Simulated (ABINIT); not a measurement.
# A GW run on PtSe2 (P-3m1) in ABINIT, with inputs changed

A base run on PtSe2 (P-3m1), then changed inputs.

Main program and level: ABINIT 10.8.3; PBE and many-body steps on it, plane waves.

## 1. Starting point

Symmetry: P-3m1, No. 164, trigonal system. The conventional cell has a = 3.717 Å, b = 3.717 Å, c = 5.820 Å, α = 90.00°, β = 90.00°, γ = 120.00°. Nearest to Pt lie 6 Se at 2.52 Å. Nearest to Se lie 3 Pt at 2.52 Å. Farther neighbours and most contacts between anions are not listed.

The cell and positions are those that the Materials Project relaxed with its own functionals (PBE, PBE+U or r2SCAN), kept fixed. Spin-orbit coupling is left out unless a step names it.

## 2. Screening, 3×3×2 mesh, 240 bands, screening to 190.5 eV

This step: ABINIT 10.8.3; RPA screening on PBE, plane waves, norm-conserving pseudopotentials.

The RPA dielectric matrix is built and inverted for each q.

Contents of run.abi:

```
acell 3*1.0 Angstrom
rprim 
  3.717306547987 0.000000000003 0.000000000000
  -1.858653273996 3.219281904210 0.000000000000
  0.000000000000 0.000000000000 5.820074020000
ntypat 2
znucl 78 34
natom 3
typat 1 2 2
xred 
  0.000000000000 0.000000000000 0.000000000000
  0.666666666667 0.333333333333 0.774611840000
  0.333333333333 0.666666666667 0.225388160000
pp_dirpath "pseudos"
pseudos "Pt.upf, Se.upf"
ecut 48
ngkpt 3 3 2
nshiftk 1
shiftk 0 0 0
kptopt 1
chksymbreak 0
istwfk *1
occopt 1
irdwfk 1
optdriver 3
nband 240
ecuteps 7
inclvkb 2
awtr 1
symchi 1
indata_prefix "in"
outdata_prefix "out"
tmpdata_prefix "tmp"
```

Started as:

```
> OMP_NUM_THREADS=1 mpirun -n 8 abinit run.abi > log
```

The program printed:

```text
.Version 10.8.3 of ABINIT. v10.8.2 released Aug 2026.

 Symmetries : space group P-3 m 1 (#164); Bravais hP (primitive hexag.)
[... echo of the input left out ...]
== DATASET  1 ==================================================================
-   mpi_nproc: 8, omp_nthreads: 1 (-1 if OMP is not activated)

--- !DatasetInfo
iteration_state: {dtset: 1, }
dimensions: {natom: 3, nkpt: 6, mband: 240, nsppol: 1, nspinor: 1, nspden: 1, mpw: 7482, }
cutoff_energies: {ecut:  48.0, pawecutdg:  -1.0, }
electrons: {nelect:   6.60000000E+01, charge:   0.00000000E+00, occopt:   1.00000000E+00, tsmear:   1.00000000E-02, }

 SCREENING: Calculation of the susceptibility and dielectric matrices

 Based on a program developped by R.W. Godby, V. Olevano, G. Onida, and L. Reining.
 Incorporated in ABINIT by V. Olevano, G.-M. Rignanese, and M. Torrent.
.Using double precision arithmetic ; gwpc =  8

[... cell and pseudopotentials left out ...]
--------------------------------------------------------------------------------

 ==== K-mesh for the wavefunctions ====
 Number of points in the irreducible wedge :     6
[... list of points left out ...]
 Together with 12 symmetry operations and time-reversal symmetry
 yields    18 points in the full Brillouin Zone.

 ==== Q-mesh for the screening function ====
 Number of points in the irreducible wedge :     6
[... list of points left out ...]
 Together with 12 symmetry operations and time-reversal symmetry
 yields    18 points in the full Brillouin Zone.

 setmesh: FFT mesh size selected  =    27x   27x   48
          total number of points  =        34992

 vcoul_init : cutoff-mode = AUXILIARY_FUNCTION
 q-points for optical limit:   1
     1)      0.000010    0.000020    0.000030

- screening: taking advantage of time-reversal symmetry
- Maximum band index for partially occupied states nbvw = 33
- Remaining bands to be divided among processors   nbcw = 207
- Number of bands treated by each node ~25

 Number of electrons calculated from density =   66.0000; Expected =   66.0000
 average of density, n =  0.140421
 r_s =    1.1935
 omega_plasma =   36.1469 [eV]

 calculating chi0 at frequencies [eV] :
  1    0.000000E+00    0.000000E+00
  2    0.000000E+00    3.614692E+01

--------------------------------------------------------------------------------
  q-point number  1        q = ( 0.000000, 0.000000, 0.000000) [r.l.u.]
--------------------------------------------------------------------------------
[... chi0 elements left out ...]
 For q-point:  0.000010 0.000020 0.000030
  dielectric constant =  10.8906
  dielectric constant without local fields =  13.5470

  Average fulfillment of the sum rule on Im[epsilon] for q-point    1 :     56.55  [%]
[... wings left out ...]
  q-point number  2        q = ( 0.333333, 0.000000, 0.000000) [r.l.u.]
--------------------------------------------------------------------------------
[... chi0 elements left out ...]
  Average fulfillment of the sum rule on Im[epsilon] for q-point    2 :     59.47  [%]

 [... 4 further q-points ...]
```

It took 2.7 min on 8 MPI ranks of Arm Neoverse N1, shared host; peak memory 2.7 GiB.

This step gave:

```yaml
eps_infinity_with_local_fields_on_this_mesh_along_the_program_s_q_direction: 10.89
the_same_without_local_fields: 13.55
plasma_frequency: 36.15 eV
plane_waves_in_the_screening_matrix: 403
```

Local fields lower ε∞ by 20 %. On a Γ-centred mesh this coarse the value itself is usually too large, while a short band sum pulls it down.

## 3. Base

The self-energy is evaluated for the states that the input lists, and the levels follow from it, in one-shot runs by the linearised quasiparticle equation.

This step: G0W0 on PBE, plane waves, norm-conserving pseudopotentials.

run.abi, as its differences from that of step 2:

```diff
@@ -24,8 +24,19 @@
 irdwfk 1
-optdriver 3
+optdriver 4
 nband 240
+gwcalctyp 0
+ecutsigx 48
+symsigma 1
+nkptgw 3
+kptgw 
+  0.0000000000 0.0000000000 0.0000000000
+  0.3333333333 0.3333333333 0.0000000000
+  0.3333333333 0.0000000000 0.5000000000
+bdgw 
+  31 35
+  32 35
+  32 35
 ecuteps 7
-inclvkb 2
-awtr 1
-symchi 1
+irdscr 1
+ppmodel 1
 indata_prefix "in"
```

The program printed:

```text
.Version 10.8.3 of ABINIT. v10.8.2 released Aug 2026.

 Symmetries : space group P-3 m 1 (#164); Bravais hP (primitive hexag.)
[... echo of the input left out ...]
== DATASET  1 ==================================================================
-   mpi_nproc: 8, omp_nthreads: 1 (-1 if OMP is not activated)

--- !DatasetInfo
iteration_state: {dtset: 1, }
dimensions: {natom: 3, nkpt: 6, mband: 240, nsppol: 1, nspinor: 1, nspden: 1, mpw: 7482, }
cutoff_energies: {ecut:  48.0, pawecutdg:  -1.0, }
electrons: {nelect:   6.60000000E+01, charge:   0.00000000E+00, occopt:   1.00000000E+00, tsmear:   1.00000000E-02, }

 SIGMA: Calculation of the GW corrections

 Based on a program developped by R.W. Godby, V. Olevano, G. Onida, and L. Reining.
 Incorporated in ABINIT by V. Olevano, G.-M. Rignanese, and M. Torrent.
.Using double precision arithmetic ; gwpc =  8

[... cell and pseudopotentials left out ...]
--------------------------------------------------------------------------------

 ==== K-mesh for the wavefunctions ====
 Number of points in the irreducible wedge :     6
[... list of points left out ...]
 Together with 12 symmetry operations and time-reversal symmetry
 yields    18 points in the full Brillouin Zone.

 ==== Q-mesh for screening function ====
 Number of points in the irreducible wedge :     6
[... list of points left out ...]
 Together with 12 symmetry operations and time-reversal symmetry
 yields    18 points in the full Brillouin Zone.

 vcoul_init : cutoff-mode = AUXILIARY_FUNCTION
 q-points for optical limit:   1
     1)      0.000010    0.000020    0.000030
 setmesh: FFT mesh size selected  =    40x   40x   72
          total number of points  =       115200

 Number of electrons calculated from density =   66.0000; Expected =   66.0000
 average of density, n =  0.140421
 r_s =    1.1935
 omega_plasma =   36.1469 [eV]

 === KS Band Gaps ===
  >>>> For spin  1
   Minimum direct gap =   2.1068 [eV], located at k-point      :   0.3333  0.0000  0.5000
   Fundamental gap    =   0.7429 [eV], Top of valence bands at :   0.0000  0.0000  0.0000
                                       Bottom of conduction at :   0.3333  0.3333  0.0000
 SIGMA fundamental parameters:
 PLASMON POLE MODEL  1
 number of plane-waves for SigmaX                 7415
 number of plane-waves for SigmaC and W            403
 number of plane-waves for wavefunctions          7415
 number of bands                                   240
 number of independent spin polarizations            1
 number of spinorial components                      1
 number of k-points in IBZ                           6
 number of q-points in IBZ                           6
 number of symmetry operations                      12
 number of k-points in BZ                           18
 number of q-points in BZ                           18
 number of frequencies for dSigma/dE                 9
 frequency step for dSigma/dE [eV]                0.25
 number of omega for Sigma on real axis              0
 max omega for Sigma on real axis  [eV]           0.00
 zcut for avoiding poles [eV]                     0.10

 EPSILON^-1 parameters (SCR file):
 dimension of the eps^-1 matrix on file            403
 dimension of the eps^-1 matrix used               403
 number of plane-waves for wavefunctions          7415
 number of bands                                   240
 number of q-points in IBZ                           6
 number of frequencies                               2
 number of real frequencies                          1
 number of imag frequencies                          1

 matrix elements of self-energy operator (all in [eV])

 Perturbative Calculation

--- !SelfEnergy_ee
iteration_state: {dtset: 1, }
kpoint     : [   0.000,    0.000,    0.000, ]
spin       : 1
KS_gap     :    2.266
QP_gap     :    3.171
Delta_QP_KS:    0.905
data: !SigmaeeData |
     Band     E0 <VxcDFT>   SigX SigC(E0)      Z dSigC/dE  Sig(E)    E-E0       E
       31   6.421 -15.102 -16.685   1.084   0.801  -0.249 -15.501  -0.399   6.023
       32   6.421 -15.102 -16.685   1.084   0.801  -0.249 -15.501  -0.399   6.023
       33   6.958 -14.762 -15.735   0.567   0.799  -0.252 -15.086  -0.324   6.634
       34   9.224 -17.563 -13.929  -2.905   0.797  -0.255 -16.982   0.581   9.805
       35   9.224 -17.563 -13.929  -2.905   0.797  -0.255 -16.982   0.581   9.805

--- !SelfEnergy_ee
iteration_state: {dtset: 1, }
kpoint     : [   0.333,    0.333,    0.000, ]
spin       : 1
KS_gap     :    2.129
QP_gap     :    2.773
Delta_QP_KS:    0.643
data: !SigmaeeData |
     Band     E0 <VxcDFT>   SigX SigC(E0)      Z dSigC/dE  Sig(E)    E-E0       E
       32   5.572 -18.084 -21.248   2.956   0.792  -0.262 -18.248  -0.165   5.407
[...]
--- !SelfEnergy_ee
iteration_state: {dtset: 1, }
kpoint     : [   0.333,    0.000,    0.500, ]
spin       : 1
KS_gap     :    2.107
QP_gap     :    2.890
Delta_QP_KS:    0.784
data: !SigmaeeData |
     Band     E0 <VxcDFT>   SigX SigC(E0)      Z dSigC/dE  Sig(E)    E-E0       E
[...]
33   6.004 -15.784 -17.923   1.756   0.796  -0.256 -16.089  -0.305   5.699
       34   8.111 -17.172 -13.687  -2.888   0.801  -0.248 -16.694   0.478   8.589
       35   8.791 -17.047 -13.315  -3.053   0.798  -0.253 -16.505   0.542   9.333

== END DATASET(S) ==============================================================
================================================================================

 -outvars: echo values of variables after computation  --------
           etotal      0.0000000000E+00
            nband         240
             nkpt           6
          spgroup         164
 [... the other variables as echoed above ...]

 Calculation completed.
```

The job ended after 53 s (8 MPI ranks; peak memory 2.1 GiB; 7 min of CPU time).

Numbers from this step:

```
G0W0 gap on the points computed              : 1.546 eV
starting gap on the mesh                     : 0.7429 eV
k of the valence top                         : 0, 0, 0
k of the conduction bottom                   : 0.3333, 0.3333, 0
Z at the valence top                         : 0.799
Z at the conduction bottom                   : 0.802
least direct G0W0 gap on the computed points : 2.773 eV
```

The gap on the mesh goes from 0.74 eV to 1.55 eV, a correction of +0.80 eV.

## 4. Coulomb singularity

run.abi, as its differences from that of step 3:

```diff
@@ -41,2 +41,3 @@
 ppmodel 1
+gw_icutcoul 0
 indata_prefix "in"
```

The program printed:

```text
.Version 10.8.3 of ABINIT. v10.8.2 released Aug 2026.

 Symmetries : space group P-3 m 1 (#164); Bravais hP (primitive hexag.)
[... echo of the input left out ...]
== DATASET  1 ==================================================================
-   mpi_nproc: 8, omp_nthreads: 1 (-1 if OMP is not activated)

--- !DatasetInfo
iteration_state: {dtset: 1, }
dimensions: {natom: 3, nkpt: 6, mband: 240, nsppol: 1, nspinor: 1, nspden: 1, mpw: 7482, }
cutoff_energies: {ecut:  48.0, pawecutdg:  -1.0, }
electrons: {nelect:   6.60000000E+01, charge:   0.00000000E+00, occopt:   1.00000000E+00, tsmear:   1.00000000E-02, }

 SIGMA: Calculation of the GW corrections

 Based on a program developped by R.W. Godby, V. Olevano, G. Onida, and L. Reining.
 Incorporated in ABINIT by V. Olevano, G.-M. Rignanese, and M. Torrent.
.Using double precision arithmetic ; gwpc =  8

[... cell and pseudopotentials left out ...]
--------------------------------------------------------------------------------

 ==== K-mesh for the wavefunctions ====
 Number of points in the irreducible wedge :     6
[... list of points left out ...]
 Together with 12 symmetry operations and time-reversal symmetry
 yields    18 points in the full Brillouin Zone.

 ==== Q-mesh for screening function ====
 Number of points in the irreducible wedge :     6
[... list of points left out ...]
 Together with 12 symmetry operations and time-reversal symmetry
 yields    18 points in the full Brillouin Zone.

 === Spherical cutoff ===

  Cutoff radius .........    12.6405 [Bohr]
  Volume of the sphere ..    8460.29 [Bohr^3]
 q-points for optical limit:   1
     1)      0.000010    0.000020    0.000030
 setmesh: FFT mesh size selected  =    40x   40x   72
          total number of points  =       115200

[...]
number of plane-waves for wavefunctions          7415
 number of bands                                   240
 number of q-points in IBZ                           6
 number of frequencies                               2
 number of real frequencies                          1
 number of imag frequencies                          1

 matrix elements of self-energy operator (all in [eV])

 Perturbative Calculation

--- !SelfEnergy_ee
iteration_state: {dtset: 1, }
kpoint     : [   0.000,    0.000,    0.000, ]
spin       : 1
KS_gap     :    2.266
QP_gap     :    3.156
Delta_QP_KS:    0.890
data: !SigmaeeData |
     Band     E0 <VxcDFT>   SigX SigC(E0)      Z dSigC/dE  Sig(E)    E-E0       E
       31   6.421 -15.102 -16.851   1.115   0.801  -0.248 -15.610  -0.508   5.914
       32   6.421 -15.102 -16.851   1.115   0.801  -0.248 -15.610  -0.508   5.914
       33   6.958 -14.762 -15.715   0.468   0.800  -0.249 -15.151  -0.389   6.569
[...]
--- !SelfEnergy_ee
iteration_state: {dtset: 1, }
kpoint     : [   0.333,    0.333,    0.000, ]
spin       : 1
KS_gap     :    2.129
QP_gap     :    2.822
Delta_QP_KS:    0.693
data: !SigmaeeData |
     Band     E0 <VxcDFT>   SigX SigC(E0)      Z dSigC/dE  Sig(E)    E-E0       E
[...]
--- !SelfEnergy_ee
iteration_state: {dtset: 1, }
kpoint     : [   0.333,    0.000,    0.500, ]
spin       : 1
KS_gap     :    2.107
QP_gap     :    2.881
Delta_QP_KS:    0.774
data: !SigmaeeData |
     Band     E0 <VxcDFT>   SigX SigC(E0)      Z dSigC/dE  Sig(E)    E-E0       E
[...]
34   8.111 -17.172 -13.922  -2.819   0.802  -0.246 -16.827   0.346   8.457
       35   8.791 -17.047 -13.507  -2.984   0.800  -0.250 -16.602   0.445   9.236

== END DATASET(S) ==============================================================
================================================================================

 -outvars: echo values of variables after computation  --------
           etotal      0.0000000000E+00
            nband         240
             nkpt           6
          spgroup         164
 [... the other variables as echoed above ...]

 Calculation completed.
```

It took 53 s on 8 MPI ranks; peak memory 2.1 GiB.

This step gave:

* G0W0 gap on the points computed: 1.473 eV
* starting gap on the mesh: 0.7429 eV
* k of the valence top: 0, 0, 0
* k of the conduction bottom: 0.3333, 0.3333, 0
* Z at the valence top: 0.8
* Z at the conduction bottom: 0.804
* least direct G0W0 gap on the computed points: 2.823 eV

Against G0W0 in ABINIT (3×3×2 mesh, 240 bands, screening to 190.5 eV, Godby-Needs plasmon pole), the gap moves by −0.073 eV.

## 5. Side by side

Times are wall times on 8 MPI ranks of Arm Neoverse N1, shared host, good to a factor of about two. A run's time includes the screening step that it read.

```
                run   mesh  bands  screening cutoff (eV)  DFT gap (eV)  gap on the mesh (eV)  direct (eV)  ε∞ used     time
               base  3×3×2    240                  190.5         0.743                 1.546        2.773    10.89  3.6 min
Coulomb singularity  3×3×2    240                  190.5         0.743                 1.473        2.823    10.89  3.6 min
```

## 6. Summary of results

```json
{"base": "1.546 eV", "Coulomb singularity": "1.473 eV", "known limits": "not at the basis limit; no spin polarisation; d states lean on the start; no spin-orbit coupling; coarse k mesh"}
```

What this shows: Coulomb singularity: −0.073 eV against base (keys changed: gw_icutcoul). Bands and cutoff are finite, so the gap is not at the basis limit. The miss can reach some tenths of an eV and take either sign; the mesh is an error of its own. In the G0W0 runs levels were corrected at 3 k points alone, so a gap called «on the mesh» is the least over those, and an edge elsewhere would be missed. The 3×3×2 mesh is coarse for this cell, which bears on the long-range parts of exchange and screening. The runs have no spin polarisation. For a closed low-spin shell that is the natural state; where a d or f shell is open it is a constraint, and the gap is then not the crystal's own. With d states at the gap, one-shot GW leans hard on its start. The many-body steps are scalar-relativistic: spin-orbit coupling is not in them.

[Paths, hosts, dates, memory and timing lines, banners, echoed tables and standing remarks are left out of the program output.]

[Logs are printed without paths, hosts, clocks, repeated set-up lines and the standing remarks that a program may print on its own settings, such as how far it seeks lower states.]

[Runs of the session that timed out or met a known fault of the program may be left out.]

[Hosts, paths, dates, database ids (printed as entryN), source tags and the programs' standing remarks are cut or masked in the printed files.]

[G0W0 gaps are taken among the corrected bands and points alone; a level outside them can change the order at an edge.]

[Where the unnamed code stands beside ABINIT at settings called matched, ABINIT's density can come from a denser mesh and the files from another edition; pairs whose starting gaps differed by over 0.03 eV were left out, so agreement reads better than it is.]
